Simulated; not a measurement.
Records of electronic-structure calculations.

### BaO (P6_3/mmc): from the cell to its phonons

Symmetry: P6_3/mmc, No. 194, hexagonal system. The conventional cell has a = 3.703 Å, b = 3.703 Å, c = 6.472 Å, α = 90.00°, β = 90.00°, γ = 120.00°. Nearest to Ba lie 6 O at 2.68 Å. Nearest to O lie 6 Ba at 2.68 Å. Farther neighbours and most contacts between anions are not listed.

```
Ba O
1.0
     3.70321    0.00000    0.00000
    -1.85161    3.20707    0.00000
     0.00000    0.00000    6.47209
Ba O
2 2
Direct
  0.33333 0.66667 0.25000
  0.66667 0.33333 0.75000
  0.00000 0.00000 0.50000
  0.00000 0.00000 0.00000
```

| Quantity | Value |
| --- | --- |
| method | DFT LDA, scalar-relativistic, plane waves, PAW |
| program | unnamed code |
| settings of one run | cutoff 420 eV, 9×9×4 k-mesh, fixed occupations |
| cost | 1 run, 9.3 min in all on 4 threads of Arm Neoverse N1, shared host (the runs of this entry) |
| notes | Spin-orbit coupling is left out, which can matter for the heavy elements here. These are harmonic frequencies at zero temperature: anharmonic shifts, linewidths and thermal expansion are left out. |
| space group (within 0.01 Å) | P6_3/mmc |
| volume per atom | 19.2 Å³ |
| gap on the k-mesh | 2.41 eV |
| highest optical mode at the zone centre (no LO-TO term) | 440 cm⁻¹ |
| top of the zone-centre spectrum with the field | 440 cm⁻¹ |
| lowest optical zone-centre mode | 86.3 cm⁻¹ |
| mean high-frequency dielectric constant | 4.72 |
| mean static dielectric constant | 23.8 |
| largest Born charge (third of the trace) | 2.64 e |
| imaginary modes at Γ (the only wavevector solved) | none |

The structure is stable against zone-centre distortions, since no mode there is imaginary; runs at other wavevectors are not part of this account. Without the field, the optical modes at Γ span 86 to 440 cm⁻¹.

[Logs are printed without paths, hosts, clocks, repeated set-up lines and the standing remarks that a program may print on its own settings, such as how far it seeks lower states.]

[Hosts, paths, dates, database ids (printed as entryN), source tags and the programs' standing remarks are cut or masked in the printed files.]
